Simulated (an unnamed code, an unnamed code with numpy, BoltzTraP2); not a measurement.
## Ca2Pb: Seebeck coefficient, 300 K against p-type doping, fitted and tested on a withheld row

System: Ca2Pb, 2 Ca and 1 Pb in the cell, space group Fm-3m. Cell as run: a = 5.323, b = 5.323, c = 5.323 Å, angles 60.0, 60.0, 60.0°, 3 atoms. From the study “Band extrema and thermoelectric coefficients of Ca2Pb”.

Method: DFT PBEsol, scalar-relativistic, plane waves, PAW (unnamed code). Settings shared by all rows: cutoff 420 eV. Semilocal functionals usually give gaps that are too small, and light masses that are too light along with them. Spin–orbit coupling is left out, which can shift and split bands of the heavier elements.

Boltzmann transport in rigid bands with a constant relaxation time, without phonon drag. Mean of the diagonal.

Computed values, one withheld:

| p-type doping (cm⁻³) | Seebeck coefficient, 300 K (μV/K) |
| --- | --- |
| 1.000e17 | 1053.6 |
| 1.000e18 | 858.5 |
| 3.000e18 | 763.9 |
| 1.000e19 | ? |
| 3.000e19 | 565.4 |
| 1.000e20 | 461.6 |
| 3.000e20 | 366.7 |
| 1.000e21 | 262.2 |

**Question.** What Seebeck coefficient, 300 K should the row at p-type doping = 1.000e19 cm⁻³ hold? Fit a suitable law to the other rows.

**Law.** For a non-degenerate semiconductor the Seebeck coefficient moves by (k/e) ln 10 = 198 μV/K for each decade of carriers, a straight line in log10 n. Only rows with |S| over 200 μV/K (a picked bound, near the onset of degeneracy) and past any maximum of |S| are used. In symbols, S = c0 + c1 log10 n, with Seebeck coefficient, 300 K in μV/K.

**Fit.** Least squares on 7 rows: the means are 19.2044 for log10 n and 618.843 for the value; the sums about the means are Sxx = 12.39 and Sxy = -2453.47. So c1 = Sxy/Sxx = -198.02 and c0 = 618.843 − c1 × 19.2044 = 4421.7.

| p-type doping (cm⁻³) | log10 n | computed | fit | computed − fit |
| --- | --- | --- | --- | --- |
| 1.000e17 | 17 | 1053.6 | 1055.36 | -1.76 |
| 1.000e18 | 18 | 858.5 | 857.34 | 1.16 |
| 3.000e18 | 18.477 | 763.9 | 762.88 | 1.02 |
| 3.000e19 | 19.477 | 565.4 | 564.86 | 0.54 |
| 1.000e20 | 20 | 461.6 | 461.30 | 0.30 |
| 3.000e20 | 20.477 | 366.7 | 366.84 | -0.14 |
| 1.000e21 | 21 | 262.2 | 263.28 | -1.08 |

The slope is -198 μV/K a decade, 100 % of the non-degenerate 198.

**Prediction.** At p-type doping = 1.000e19 cm⁻³, log10 n = 19, so the law predicts 659.32 μV/K. The computed value is 660.1 μV/K, 0.78 above the prediction (0.1 % of it). The row lies between fitted rows, so this is an interpolation. The miss is smaller than the rms residual of the fit, 1.00.

Wall times in the study that this comes from, which may hold more runs than are used here (unnamed code, PBEsol, Ca2Pb, 3 atoms, cutoff 420 eV), all on 2 threads of Arm Neoverse V1, shared host:

| run | k-mesh | dense mesh | runs | wall time |
| --- | --- | --- | --- | --- |
| SCF | 4×4×4 | – | 1 | 0.86 s |
| cell relaxation | 6×6×6 | – | 3 | 2.7 to 5 s each |
| SCF, dense-mesh levels and bands, from a saved state | 6×6×6 | 14×14×14 | 1 | 6.7 s |
| SCF and states at listed k-points, from a saved state | 6×6×6 | – | 3 | 2.1 to 11 s each |

[Hosts, paths, dates, database ids (printed as entryN), source tags and the programs' standing remarks are cut or masked in the printed files.]
